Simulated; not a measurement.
# GaP (F-43m): G0W0 on DFT+U starts

How do the start's gap and the G0W0 gap of GaP (F-43m) follow the U on Ga d?

Calculated with an electronic-structure code; G0W0 on a series of starts, plane waves, PAW.

**What was measured.**

- Gap 2.25 ± 0.04 eV: optical gap from Tauc plot (fundamental, indirect); spectroscopic ellipsometry, Tauc-Lorentz fit and Tauc plot; 300 K; film (GaP layer on Si reference sample) on Si (“Assessment of GaPSb/Si tandem material association properties for photoelectrochemical cells”, 2020, arxiv:2002.02774).

This is a report of a sequence of runs, with most program output left out.

### 1. Set-up

The structure is cubic, space group F-43m (No. 216). Conventional cell: a = 5.451 Å, b = 5.451 Å, c = 5.451 Å, α = 90.00°, β = 90.00°, γ = 90.00°. Nearest to Ga lie 4 P at 2.36 Å. Nearest to P lie 4 Ga at 2.36 Å. Farther neighbours are not listed.

The cell and positions come from the Crystallography Open Database and are kept as given unless a step says otherwise.

### 2. Start PBE

G0W0 replaces the xc potential by the self-energy, built once from these orbitals. Only a window of levels is corrected, while the sums run over the empty bands that the input names. This step takes PAW set soft_1 files.

This step: G0W0 on PBE, plane waves, PAW; PAW set soft_1.

File input.yaml:

```yaml
crystal:
  lattice:
    - [0.0, 2.72525, 2.72525]
    - [2.72525, 0.0, 2.72525]
    - [2.72525, 2.72525, 0.0]
  atoms:
    - { symbol: Ga, position: [0.0, 0.0, 0.0] }
    - { symbol: P, position: [0.25, 0.25, 0.25] }
kpoints:
  mp_grid: { grid: [6, 6, 6] }
hamiltonian:
  xc: pbe
  pseudopotentials: { kind: paw, paw: { folder: soft_1 } }
scf:
  occupations: { method: fixed }
gw:
  n_empty_bands: 168
  ecut_chi: 150.0
  qp_bands: [v2, c2]
  qp_kpoints: band_edges
  screening: { model: contour_deformation }
```

Command:

```sh
dft run input.yaml --threads 3 --pin off --max-ram 92160MiB --backend cuda --events-out ev --progress --plain --runs-dir out --devices 1 --max-vram 13GiB
```

The job ended after 19 s (1 × NVIDIA H100 80GB HBM3 (shared by 6 runs) with 3 threads of AMD EPYC 7R13 (Zen 3), shared host; peak memory 1.1 GiB).

Numbers from this step:

- bands summed: 177
- RPA ε∞ on this mesh (eigenvalues): 12.16, 12.16, 12.16
- plane waves in the screening matrix: 169
- q-points in the mesh: 216
- G0W0 gap on the mesh: 2.160 eV
- k of the valence top: 0, 0, 0
- k of the conduction bottom: 0, -0.5, -0.5
- starting gap on the mesh: 1.651 eV
- Z at the valence top: 0.7650
- Z at the conduction bottom: 0.7926
- least direct G0W0 gap on the computed points: 2.673 eV

The gap on the mesh goes from 1.65 eV to 2.16 eV, a correction of +0.51 eV. Between the two edge states, bare exchange in place of the xc potential would open the gap by 5.43 eV, and correlation takes back 4.93 eV.

### 3. Start PBE+U(Ga-d,3)

A Hubbard term shifts the chosen shell in the start, and with it the screening and the orbitals.

This step: G0W0 on PBE+U, plane waves, PAW; PAW set soft_1.

Changes to input.yaml since step 2:

```diff
@@ -12,2 +12,5 @@
   xc: pbe
+  hubbard:
+    projectors: ortho-atomic
+    sites: [{ species: Ga, l: d, u_eff: 3.0 }]
   pseudopotentials: { kind: paw, paw: { folder: soft_1 } }
```

Wall time 9.5 s (1 × NVIDIA H100 80GB HBM3 (shared by 6 runs) with 3 threads); peak memory 1.1 GiB; 12 s of CPU time.

Numbers from this step:

- bands summed: 177
- RPA ε∞ on this mesh (eigenvalues): 12.09, 12.09, 12.09
- plane waves in the screening matrix: 169
- q-points in the mesh: 216
- G0W0 gap on the mesh: 2.162 eV
- k of the valence top: 0, 0, 0
- k of the conduction bottom: 0, -0.5, -0.5
- starting gap on the mesh: 1.659 eV
- Z at the valence top: 0.7651
- Z at the conduction bottom: 0.7929
- least direct G0W0 gap on the computed points: 2.681 eV

Against the run with 6×6×6 mesh, 168 empty bands, screening to 150 eV, PAW set soft_1 files on PBE, the gap moves by +0.002 eV.

### 4. Start PBE+U(Ga-d,4)

Changes to input.yaml since step 3:

```diff
@@ -14,3 +14,3 @@
     projectors: ortho-atomic
-    sites: [{ species: Ga, l: d, u_eff: 3.0 }]
+    sites: [{ species: Ga, l: d, u_eff: 4.0 }]
   pseudopotentials: { kind: paw, paw: { folder: soft_1 } }
```

Run time: 10 s. Hardware: 1 × NVIDIA H100 80GB HBM3 (shared by 6 runs) with 3 threads; peak memory 1.1 GiB.

Numbers from this step:

```
bands summed                                 : 177
RPA ε∞ on this mesh (eigenvalues)            : 12.07, 12.07, 12.07
plane waves in the screening matrix          : 169
G0W0 gap on the mesh                         : 2.162 eV
k of the valence top                         : 0, 0, 0
k of the conduction bottom                   : 0, -0.5, -0.5
starting gap on the mesh                     : 1.661 eV
least direct G0W0 gap on the computed points : 2.684 eV
```

Against the run with 6×6×6 mesh, 168 empty bands, screening to 150 eV, PAW set soft_1 files on PBE+U(Ga-d,3), the gap moves by +0.001 eV.

### 5. Start PBE+U(Ga-d,5)

Changes to input.yaml since step 4:

```diff
@@ -14,3 +14,3 @@
     projectors: ortho-atomic
-    sites: [{ species: Ga, l: d, u_eff: 4.0 }]
+    sites: [{ species: Ga, l: d, u_eff: 5.0 }]
   pseudopotentials: { kind: paw, paw: { folder: soft_1 } }
```

Run time: 7.6 s. Hardware: 1 × NVIDIA H100 80GB HBM3 (shared by 6 runs) with 3 threads; peak memory 1.1 GiB.

Numbers from this step:

| Property | Result |
| --- | --- |
| bands summed | 177 |
| RPA ε∞ on this mesh (eigenvalues) | 12.05, 12.05, 12.05 |
| plane waves in the screening matrix | 169 |
| G0W0 gap on the mesh | 2.163 eV |
| k of the valence top | 0, 0, 0 |
| k of the conduction bottom | 0, -0.5, -0.5 |
| starting gap on the mesh | 1.664 eV |
| least direct G0W0 gap on the computed points | 2.686 eV |

Against the run with 6×6×6 mesh, 168 empty bands, screening to 150 eV, PAW set soft_1 files on PBE+U(Ga-d,4), the gap moves by +0.001 eV.

### 6. The series

All with 6×6×6 mesh, 168 empty bands, screening to 150 eV, PAW set soft_1 files. Times are wall times on 1 × NVIDIA H100 80GB HBM3 (shared by 6 runs) with 3 threads of AMD EPYC 7R13 (Zen 3), shared host, good to a factor of about two.

```tsv
U on Ga d (eV)	starting gap (eV)	G0W0 gap (eV)	shift (eV)	mean RPA ε∞	time
0	1.65	2.16	+0.51	12.16	19 s
3	1.66	2.16	+0.50	12.09	9.5 s
4	1.66	2.16	+0.50	12.07	10 s
5	1.66	2.16	+0.50	12.05	7.6 s
```

### 7. Outcome

| Property | Result |
| --- | --- |
| PBE | start 1.65 eV, G0W0 2.16 eV |
| PBE+U(Ga-d,3) | start 1.66 eV, G0W0 2.16 eV |
| PBE+U(Ga-d,4) | start 1.66 eV, G0W0 2.16 eV |
| PBE+U(Ga-d,5) | start 1.66 eV, G0W0 2.16 eV |
| known limits | not at the basis limit; no spin-orbit coupling |

In words: From 0 to 5 eV the starting gap changes by +0.01 eV and the G0W0 gap by +0.003 eV, while the mean ε∞ goes from 12.16 to 12.05. The correction stays positive over the whole series, so no start here reproduces itself. Against experiment, by G0W0@PBE: the gap of 2.16 eV lies −0.09 eV from the measured 2.25 ± 0.04 eV (indirect, 300 K, on Si, 2020). The fundamental gap at the top of the series is 2.16 eV. These are gaps on a coarse mesh. The calculation has static nuclei and no excitons; a measured gap holds zero-point and thermal motion, which mostly lowers it. Bands and cutoff are finite, so the gap is not at the basis limit. The miss can reach some tenths of an eV and take either sign; the mesh is an error of its own. The many-body steps are scalar-relativistic: spin-orbit coupling is not in them.

[Paths, hosts, dates, memory and timing lines, banners, echoed tables and standing remarks are left out of the program output.]

[Logs are printed without paths, hosts, clocks, repeated set-up lines and the standing remarks that a program may print on its own settings, such as how far it seeks lower states.]

[Runs of the session that timed out or met a known fault of the program may be left out.]

[Cells called generated may have been cut or substituted from an entry of the Crystallography Open Database or the Materials Project.]

[Hosts, paths, dates, database ids (printed as entryN), source tags and the programs' standing remarks are cut or masked in the printed files.]
